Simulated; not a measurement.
## Tc of Rh (Fm-3m) from its phonons

Wanted: λ, ω_log and Tc of Rh (Fm-3m). The cell shown first is a relaxed one, from steps not shown here.

Calculated with an electronic-structure code; DFT PBE, scalar-relativistic, plane waves, PseudoDojo norm-conserving pseudopotentials, in the first sound run; inputs show where later runs differ.

## Step 1: The cell after earlier relaxation steps

It takes space group Fm-3m (No. 225, cubic). The conventional cell has a = 3.831 Å, b = 3.831 Å, c = 3.831 Å, α = 90.00°, β = 90.00°, γ = 90.00°. Nearest to Rh lie 12 Rh at 2.71 Å.

## Step 2: Resistivity: PseudoDojo files

The run that gives the couplings also evaluates McMillan's and Allen and Dynes's formulas and, where asked, the Eliashberg equations, over a range of μ*.

The input, input.yaml:

```yaml
crystal:
  lattice:
    - [0.0, 1.9156983963, 1.9156983963]
    - [1.9156983963, 0.0, 1.9156983963]
    - [1.9156983963, 1.9156983963, 0.0]
  atoms:
    - { symbol: Rh, position: [0.0, 0.0, 0.0] }
kpoints:
  mp_grid: { grid: [12, 12, 12] }
hamiltonian:
  xc: pbe
  pseudopotentials: { kind: nc, accuracy: standard }
scf:
  occupations: { method: methfessel_paxton, width: 0.2 }
output:
  eigenvalues: true
phonons:
  method: dfpt
  qmesh: [4, 4, 4]
  temperatures: { t_max: 1000, t_step: 50 }
  qpath:
    path:
      - [[0.0, 0.0, 0.0], [0.5, 0.0, 0.5], [0.625, 0.25, 0.625]]
      - [[0.375, 0.375, 0.75], [0.0, 0.0, 0.0], [0.5, 0.5, 0.5], [0.5, 0.25, 0.75], [0.5, 0.0, 0.5]]
    npoints: 6
  electrical_resistivity:
    mesh: [20, 20, 20]
    temperatures: [20.0, 50.0, 80.0, 100.0, 150.0, 200.0, 273.0, 300.0, 400.0, 500.0, 600.0, 800.0]
  superconductivity: { mesh: [20, 20, 20], eliashberg_equations: false }
```

Started as:

```sh
> dft run input.yaml --threads 16 --pin off --max-ram 92160MiB --backend cuda --events-out ev --progress --plain --runs-dir out --max-vram 78GiB
```

Numbers of over 12 decimals in the logs are rounded to 6 here.

What it wrote:

```text
Engine: dft, aarch64-unknown-linux-gnu
Pseudopotentials: kind: nc
Pseudopotential: Rh, nc, valence charge 17, recommended cutoff 1197.300995 eV (normal), Rh.nc.paw (PseudoDojo's, or run here from an input of PseudoDojo's; its table is named by hamiltonian.pseudopotentials.accuracy)
Functional definition: PBE
  parameter kappa = 0.804
  parameter beta = 0.066725
  exchange = pbe_x(kappa = kappa, mu = beta*pi^2/3)
  correlation = pbe_c(beta = beta)
[...]
Crystal: 1 atoms, lattice volume = 14.061 Å³
Basis set: ecut = 1197.300995 eV, 1363 PW (Γ), exchange–correlation on 64×64×64 points (8 copies of the dense FFT grid, shifted against one another)
Bands: 13, of which v1, the nominal top of the filled ones, is band 9 counted from 1 (8 counted from 0)
Symmetry: 48 space group operations
k-points: 72 of 1728
Non-local potential: Rh, projectors of the file, l = 0: 2, l = 1: 2, l = 2: 2
Initial density: superposition of atomic densities (chi_scale 0.1, normalization cell)
Initial wavefunctions: pseudopotential atomic-orbital guess
[...]
Functional: x = pbe(κ = 0.804, μ = 0.219515), c = pbe(β = 0.066725)
SCF iter   1: F=—  HF=-3192.077669 eV  |F-HF|=—  |Δ(HF+E_count)|=         —  Δρ=1.15e-1  dr2=1.62e0  ethr=3.10e-3  ⟨swp⟩=6.0  Hψ=5926  notcnv=0
preconditioner: auto → none  [metal: Δε(μ)=0.055 eV  Ē_g=13.580 eV  σ=0.200 eV  W_gap=0.23  n_scr=0 (ndim 8)  ℏωp=29.7 eV  f_vac=0.000  D(μ)=0.74/eV (n_scr^D=8)]
SCF iter   2: F=—  HF=-3191.646920 eV  |F-HF|=—  |Δ(HF+E_count)|=   4.31e-1  S|Δr|=    0.00e0  Δρ=4.48e-2  dr2=1.35e-1  ethr=3.10e-3  ⟨swp⟩=3.0  Hψ=2706  notcnv=0
[...]
SCF iter   8: F=-3191.602371 eV  HF=-3191.602371 eV  |F-HF|=4.55e-13  |Δ(HF+E_count)|=  2.98e-10  S|Δr|=    0.00e0  Δρ=1.10e-7  dr2=1.94e-13  ethr=1.00e-12  ⟨swp⟩=10.8  Hψ=7815  notcnv=0
SCF 1 converged in 8 iterations: F = -3191.602371 eV  dr2 = 1.94e-13
[...]
NSCF: frozen V_eff on 72 k-points, pencils in batches of 32, up to order 52
[...]
NSCF: frozen V_eff on 72 k-points
[...]
DFPT response loops at q = (0, 0, 0) (fractional): preconditioner auto → Kerker (q_TF=auto, 2.816 Å⁻¹) (partly filled bands, converged f_vac=0.000); β = 1.00, the filter's whole step (`scf.mixing.beta` (0.50) is not read by the response loops under this deck's `scf.mixing.preconditioner`; to damp them name `kerker` or `kerker_dos`, under which they read `scf.mixing.beta`, and type it under 1.00, their step now; both keys bind the ground state too); Anderson in place of MSR1; while a model of the screening serves, it and β = 1 on shorter waves in the place of filter and β
[...]
NSCF: frozen V_eff on 72 k-points
[...]
DFPT response loops at q = (0, 0, 0.25) (fractional): mixed as the last ones told, above
[...]
DFPT response loops at q = (0, 0, -0.5) (fractional): mixed as the last ones told, above
[...]
DFPT response loops at q = (0, 0.25, 0.25) (fractional): mixed as the last ones told, above
[...]
DFPT response loops at q = (0, 0.25, -0.5) (fractional): mixed as the last ones told, above
[...]
DFPT response loops at q = (0, 0.25, -0.25) (fractional): mixed as the last ones told, above
[...]
DFPT response loops at q = (0, -0.5, -0.5) (fractional): mixed as the last ones told, above
[...]
DFPT response loops at q = (0.25, -0.5, -0.25) (fractional): mixed as the last ones told, above
[...]
SCF iter   1: F=—  HF=-3192.077669 eV  |F-HF|=—  |Δ(HF+E_count)|=         —  Δρ=1.15e-1  dr2=1.62e0  ethr=3.10e-3  ⟨swp⟩=6.0  Hψ=5926  notcnv=0
SCF iter   2: F=—  HF=-3191.646920 eV  |F-HF|=—  |Δ(HF+E_count)|=   4.31e-1  S|Δr|=    0.00e0  Δρ=4.48e-2  dr2=1.35e-1  ethr=3.10e-3  ⟨swp⟩=3.0  Hψ=2706  notcnv=0
SCF iter   3: F=—  HF=-3191.603591 eV  |F-HF|=—  |Δ(HF+E_count)|=   4.33e-2  S|Δr|=    0.00e0  Δρ=1.54e-2  dr2=8.97e-3  ethr=7.92e-4  ⟨swp⟩=2.6  Hψ=2268  notcnv=0
SCF iter   4: F=—  HF=-3191.602358 eV  |F-HF|=—  |Δ(HF+E_count)|=   1.23e-3  S|Δr|=    0.00e0  Δρ=1.32e-3  dr2=5.26e-5  ethr=5.27e-5  ⟨swp⟩=1.5  Hψ=1183  notcnv=0
SCF iter   5: F=—  HF=-3191.602342 eV  |F-HF|=—  |Δ(HF+E_count)|=   1.56e-5  S|Δr|=    0.00e0  Δρ=1.31e-4  dr2=8.58e-7  ethr=3.10e-7  ⟨swp⟩=2.5  Hψ=1576  notcnv=0
SCF iter   6: F=—  HF=-3191.602371 eV  |F-HF|=—  |Δ(HF+E_count)|=   2.88e-5  S|Δr|=    0.00e0  Δρ=2.64e-5  dr2=1.31e-8  ethr=5.05e-9  ⟨swp⟩=2.6  Hψ=1509  notcnv=0
[...]
SCF 2 converged in 8 iterations: F = -3191.602371 eV  dr2 = 1.94e-13
[...]
SCF converged after 8 iterations
[...]
Hall coefficient in a weak field at 50 K (a third of the trace): 5.653e-11 m³/C (as a tensor it moves by 4.4 % between the two finest meshes); by each state's relaxation time: 5.570e-11 m³/C; by a constant relaxation time: 6.821e-11 m³/C
  mean free path at 80 K (of a tensor a third of its trace): 75.7 nm by what each carries, 60.5 by the Fermi surface alone
  Hall coefficient in a weak field at 80 K (a third of the trace): 6.928e-11 m³/C (as a tensor it moves by 4.2 % between the two finest meshes); by each state's relaxation time: 5.500e-11 m³/C; by a constant relaxation time: 6.804e-11 m³/C
  mean free path at 100 K (of a tensor a third of its trace): 42.1 nm by what each carries, 34.8 by the Fermi surface alone
  Hall coefficient in a weak field at 100 K (a third of the trace): 7.277e-11 m³/C (as a tensor it moves by 4.3 % between the two finest meshes); by each state's relaxation time: 5.372e-11 m³/C; by a constant relaxation time: 6.793e-11 m³/C
  mean free path at 150 K (of a tensor a third of its trace): 19.1 nm by what each carries, 16.6 by the Fermi surface alone
  Hall coefficient in a weak field at 150 K (a third of the trace): 7.404e-11 m³/C (as a tensor it moves by 3.9 % between the two finest meshes); by each state's relaxation time: 5.179e-11 m³/C; by a constant relaxation time: 6.773e-11 m³/C
  mean free path at 200 K (of a tensor a third of its trace): 12.6 nm by what each carries, 11.1 by the Fermi surface alone
  Hall coefficient in a weak field at 200 K (a third of the trace): 7.356e-11 m³/C (as a tensor it moves by 3.4 % between the two finest meshes); by each state's relaxation time: 5.110e-11 m³/C; by a constant relaxation time: 6.758e-11 m³/C
  mean free path at 273 K (of a tensor a third of its trace): 8.56 nm by what each carries, 7.62 by the Fermi surface alone
  Hall coefficient in a weak field at 273 K (a third of the trace): 7.302e-11 m³/C (as a tensor it moves by 2.6 % between the two finest meshes); by each state's relaxation time: 5.070e-11 m³/C; by a constant relaxation time: 6.727e-11 m³/C
  mean free path at 300 K (of a tensor a third of its trace): 7.68 nm by what each carries, 6.84 by the Fermi surface alone
  Hall coefficient in a weak field at 300 K (a third of the trace): 7.285e-11 m³/C (as a tensor it moves by 2.3 % between the two finest meshes); by each state's relaxation time: 5.059e-11 m³/C; by a constant relaxation time: 6.710e-11 m³/C
  mean free path at 400 K (of a tensor a third of its trace): 5.59 nm by what each carries, 5.00 by the Fermi surface alone
  Hall coefficient in a weak field at 400 K (a third of the trace): 7.208e-11 m³/C (as a tensor it moves by 1.4 % between the two finest meshes); by each state's relaxation time: 5.005e-11 m³/C; by a constant relaxation time: 6.618e-11 m³/C
  mean free path at 500 K (of a tensor a third of its trace): 4.41 nm by what each carries, 3.94 by the Fermi surface alone
  Hall coefficient in a weak field at 500 K (a third of the trace): 7.111e-11 m³/C (as a tensor it moves by 0.7 % between the two finest meshes); by each state's relaxation time: 4.935e-11 m³/C; by a constant relaxation time: 6.486e-11 m³/C
  mean free path at 600 K (of a tensor a third of its trace): 3.65 nm by what each carries, 3.26 by the Fermi surface alone
  Hall coefficient in a weak field at 600 K (a third of the trace): 7.008e-11 m³/C (as a tensor it moves by 0.3 % between the two finest meshes); by each state's relaxation time: 4.859e-11 m³/C; by a constant relaxation time: 6.327e-11 m³/C
  mean free path at 800 K (of a tensor a third of its trace): 2.71 nm by what each carries, 2.42 by the Fermi surface alone
  Hall coefficient in a weak field at 800 K (a third of the trace): 6.819e-11 m³/C (as a tensor it moves by 0.1 % between the two finest meshes); by each state's relaxation time: 4.725e-11 m³/C; by a constant relaxation time: 5.986e-11 m³/C
  the resistivity times a path that all electrons share, by the Fermi surface of the deck's mesh alone (a third of the trace): 3.454e-16 Ω·m²
  not converged in the mesh (λ; λ_tr; the resistivity at 20 K by 20.64 %; the resistivity at 50 K by 18.72 %; the resistivity at 80 K by 16.73 %; the resistivity at 100 K by 16.34 %; the resistivity at 150 K by 16.09 %; the resistivity at 200 K by 16.06 %; the resistivity at 273 K by 16.07 %; the resistivity at 300 K by 16.08 %; the resistivity at 400 K by 16.10 %; the resistivity at 500 K by 16.08 %; the resistivity [...]
  vibrations of 64 cells: unjudged by the run; compare a larger repeat
  the changes of the potential over all sites missed a rigid shift's by 0.00 % (the site terms' by 0.00 %)
  at the force constants' own smearing the fine mesh and the k-points of their solves give squared frequencies that differ by 7.7 % of the larger at the most, at (0, 0.25, -0.5)
--- Superconductivity: potentials and phonons of a 4×4×4 supercell ---
  pairing by harmonic phonons, in the closed forms alone; spin fluctuations are left out, and so is spin–orbit coupling
           mesh         λ    ħω_log (meV)  μ* declared at (meV)
       20×20×20    0.3804          20.879               21.618
       10×10×10    0.3462          20.814               21.560
          5×5×5    0.3224          20.473               21.324
  λ by the species' shares of the modes' patterns: Rh 0.3804
  transition temperature on the deck's mesh (K), isotropic and anisotropic, restricted to the Fermi surface (FSR) and over the full bandwidth (FBW), and the last with the density of states resolved in a narrower window:
        μ*   McMillan   Allen–Dynes      iso. FSR      iso. FBW    aniso. FSR    aniso. FBW  narrow window
      0.08      1.233         1.250             -             -             -             -              -
      0.10      0.755         0.764             -             -             -             -              -
      0.12      0.416         0.421             -             -             -             -              -
      0.13      0.294         0.297             -             -             -             -              -
      0.14      0.199         0.201             -             -             -             -              -
      0.16      0.078         0.079             -             -             -             -              -
      0.20      0.004         0.004             -             -             -             -              -
  not judged without the Eliashberg equations: between neighbouring meshes, the two finest first, λ moves by 9.01 % and 6.88 %
  vibrations of 64 cells: unjudged by the run; compare a larger repeat
  the changes of the potential over all sites missed a rigid shift's by 0.00 % (the site terms' by 0.00 %)
  at the force constants' own smearing the fine mesh and the k-points of their solves give squared frequencies that differ by 7.7 % of the larger at the most, at (0, 0.25, -0.5)
```

It took 35 s on 1 × NVIDIA GB200 with 16 threads of Arm Neoverse V2, shared host; peak memory 2.7 GiB.

Numbers from this step:

```
volume per atom                                                                : 14.06 Å³/atom
metallic on mesh                                                               : yes
gap on the k-mesh                                                              : 0 eV
zero-point energy                                                              : 0.03177 eV/cell
share of imaginary modes in the plain interpolation between solved wavevectors : 0
highest frequency, solved or plainly interpolated                              : 236.9 cm⁻¹
Debye temperature (second moment)                                              : 326 K
resistivity at 300 K                                                           : 5.047 μΩ cm
coupling constant λ                                                            : 0.3804
density of states at the Fermi level                                           : 0.6675 states/eV a spin and cell
log mean phonon energy ħω_log                                                  : 20.88 meV
transport coupling constant λ_tr                                               : 0.4199, 0.4199, 0.4199 (xx, yy, zz)
Drude plasma energy                                                            : 9.527, 9.527, 9.527 eV (xx, yy, zz)
resistivity times mean free path                                               : 3.454, 3.454, 3.454 × 10⁻¹⁶ Ω m² (xx, yy, zz)
second-moment phonon energy ħω₂                                                : 21.62 meV
coupling λ by branch                                                           : 0.142, 0.136, 0.102 (branches by rank of frequency)
```

Transition temperatures:

```tsv
μ*	McMillan Tc (K)	Allen–Dynes Tc (K)
0.08	1.23	1.25
0.1	0.755	0.764
0.12	0.416	0.421
0.13	0.294	0.297
0.14	0.199	0.201
0.16	0.0781	0.0789
0.2	0.00423	0.00427
```

## Step 3: Electron–phonon run: finite displacements

Finite displacements in a supercell are the other road to force constants and couplings; here with the base functional.

This step: DFT PBE, scalar-relativistic, plane waves, PAW; PAW set soft_1.

Edit input.yaml of step 2 so:

```diff
@@ -2,5 +2,5 @@
   lattice:
-    - [0.0, 1.9156983963, 1.9156983963]
-    - [1.9156983963, 0.0, 1.9156983963]
-    - [1.9156983963, 1.9156983963, 0.0]
+    - [0.0, 1.9152441178, 1.9152441178]
+    - [1.9152441178, 0.0, 1.9152441178]
+    - [1.9152441178, 1.9152441178, 0.0]
   atoms:
@@ -11,3 +11,3 @@
   xc: pbe
-  pseudopotentials: { kind: nc, accuracy: standard }
+  pseudopotentials: { kind: paw, paw: { folder: soft_1 } }
 scf:
@@ -17,4 +17,4 @@
 phonons:
-  method: dfpt
-  qmesh: [4, 4, 4]
+  method: fd
+  supercell: [4, 4, 4]
   temperatures: { t_max: 1000, t_step: 50 }
```

What it wrote:

```text
[...]
Crystal: 64 atoms, lattice volume = 899.254 Å³
Basis set: ecut = 420 eV, 17477 PW (Γ), exchange–correlation on 150×150×150 points (8 copies of the dense FFT grid, shifted against one another)
Bands: 832, of which v1, the nominal top of the filled ones, is band 544 counted from 1 (543 counted from 0)
Symmetry: 3072 space group operations
k-points: 4 of 27
[...]
SCF iter   1: F=—  HF=-409788.020808 eV  |F-HF|=—  |Δ(HF+E_count)|=         —  Δρ=4.88e-8  dr2=3.62e-12  ethr=1.00e-12  ⟨swp⟩=4.0  Hψ=7868  notcnv=0
[...]
SCF iter   2: F=-409788.020808 eV  HF=-409788.020808 eV  |F-HF|=0.00e0  |Δ(HF+E_count)|=  5.82e-11  S|Δr|=    0.00e0  Δρ=2.74e-8  dr2=1.15e-12  ethr=1.00e-12  ⟨swp⟩=2.0  Hψ=5519  notcnv=0
SCF 1 converged in 2 iterations: F = -409788.020808 eV  dr2 = 1.15e-12
[...]
Symmetry: 8 space group operations
k-points: 6 of 27 (time reversal used)
[...]
iter 1 solved again at ethr=5.27e-9 eV; its pass at ethr=3.10e-3 eV (dr2=5.73e-5 eV) is discarded
[...]
SCF iter   8: F=-409788.020771 eV  HF=-409788.020771 eV  |F-HF|=1.16e-10  |Δ(HF+E_count)|=  5.82e-11  S|Δr|=    0.00e0  Δρ=5.70e-9  dr2=4.99e-13  ethr=1.00e-12  ⟨swp⟩=4.0  Hψ=13277  notcnv=0
SCF 2 converged in 8 iterations: F = -409788.020771 eV  dr2 = 4.99e-13
[...]
Crystal: 1 atoms, lattice volume = 14.051 Å³
Basis set: ecut = 420 eV, 283 PW (Γ), exchange–correlation on 40×40×40 points (8 copies of the dense FFT grid, shifted against one another)
Bands: 13, of which v1, the nominal top of the filled ones, is band 9 counted from 1 (8 counted from 0)
[...]
SCF iter   1: F=—  HF=-6403.422461 eV  |F-HF|=—  |Δ(HF+E_count)|=         —  Δρ=1.11e-1  dr2=1.63e0  ethr=3.10e-3  ⟨swp⟩=4.2  Hψ=4877  notcnv=0
[...]
SCF iter   7: F=-6402.937825 eV  HF=-6402.937825 eV  |F-HF|=3.64e-12  |Δ(HF+E_count)|=  4.62e-10  S|Δr|=    0.00e0  Δρ=5.91e-7  dr2=9.34e-12  ethr=1.00e-12  ⟨swp⟩=1.9  Hψ=2810  notcnv=0
SCF 3 converged in 7 iterations: F = -6402.937825 eV  dr2 = 9.34e-12
[...]
SCF converged after 2 iterations
[...]
vibrations of 64 cells: unjudged by the run; compare a larger repeat
[...]
--- Superconductivity: potentials and phonons of a 4×4×4 supercell ---
[...]
mesh         λ    ħω_log (meV)  μ* declared at (meV)
       20×20×20    0.3844          20.819               21.553
       10×10×10    0.3494          20.746               21.491
          5×5×5    0.3262          20.393               21.246
  λ by the species' shares of the modes' patterns: Rh 0.3844
[...]
0.08      1.296         1.315             -             -             -             -              -
      0.10      0.803         0.813             -             -             -             -              -
      0.12      0.449         0.455             -             -             -             -              -
      0.13      0.320         0.324             -             -             -             -              -
      0.14      0.220         0.222             -             -             -             -              -
      0.16      0.089         0.090             -             -             -             -              -
      0.20      0.005         0.005             -             -             -             -              -
[...]
vibrations of 64 cells: unjudged by the run; compare a larger repeat
[...]
```

It took 36 s on 1 × NVIDIA GB200 with 16 threads; peak memory 2.6 GiB.

This step gave:

* volume per atom: 14.05 Å³/atom
* zero-point energy: 0.03169 eV/cell
* highest frequency, solved or plainly interpolated: 236.1 cm⁻¹
* Debye temperature (second moment): 325 K
* resistivity at 300 K: 5.02 μΩ cm
* coupling constant λ: 0.3844
* density of states at the Fermi level: 0.6678 states/eV a spin and cell
* log mean phonon energy ħω_log: 20.82 meV
* transport coupling constant λ_tr: 0.424, 0.424, 0.424 (xx, yy, zz)
* Drude plasma energy: 9.602, 9.602, 9.602 eV (xx, yy, zz)
* resistivity times mean free path: 3.425, 3.425, 3.425 × 10⁻¹⁶ Ω m² (xx, yy, zz)
* second-moment phonon energy ħω₂: 21.55 meV
* coupling λ by branch: 0.144, 0.137, 0.103 (branches by rank of frequency)

Transition temperatures:

```tsv
μ*	McMillan Tc (K)	Allen–Dynes Tc (K)
0.08	1.3	1.32
0.1	0.803	0.813
0.12	0.449	0.455
0.13	0.32	0.324
0.14	0.22	0.222
0.16	0.0886	0.0896
0.2	0.0054	0.00545
```

[end of part 1 of 2]

[Logs are printed without paths, hosts, clocks, repeated set-up lines and the standing remarks that a program may print on its own settings, such as how far it seeks lower states.]

[Hosts, paths, dates, database ids (printed as entryN), source tags and the programs' standing remarks are cut or masked in the printed files.]
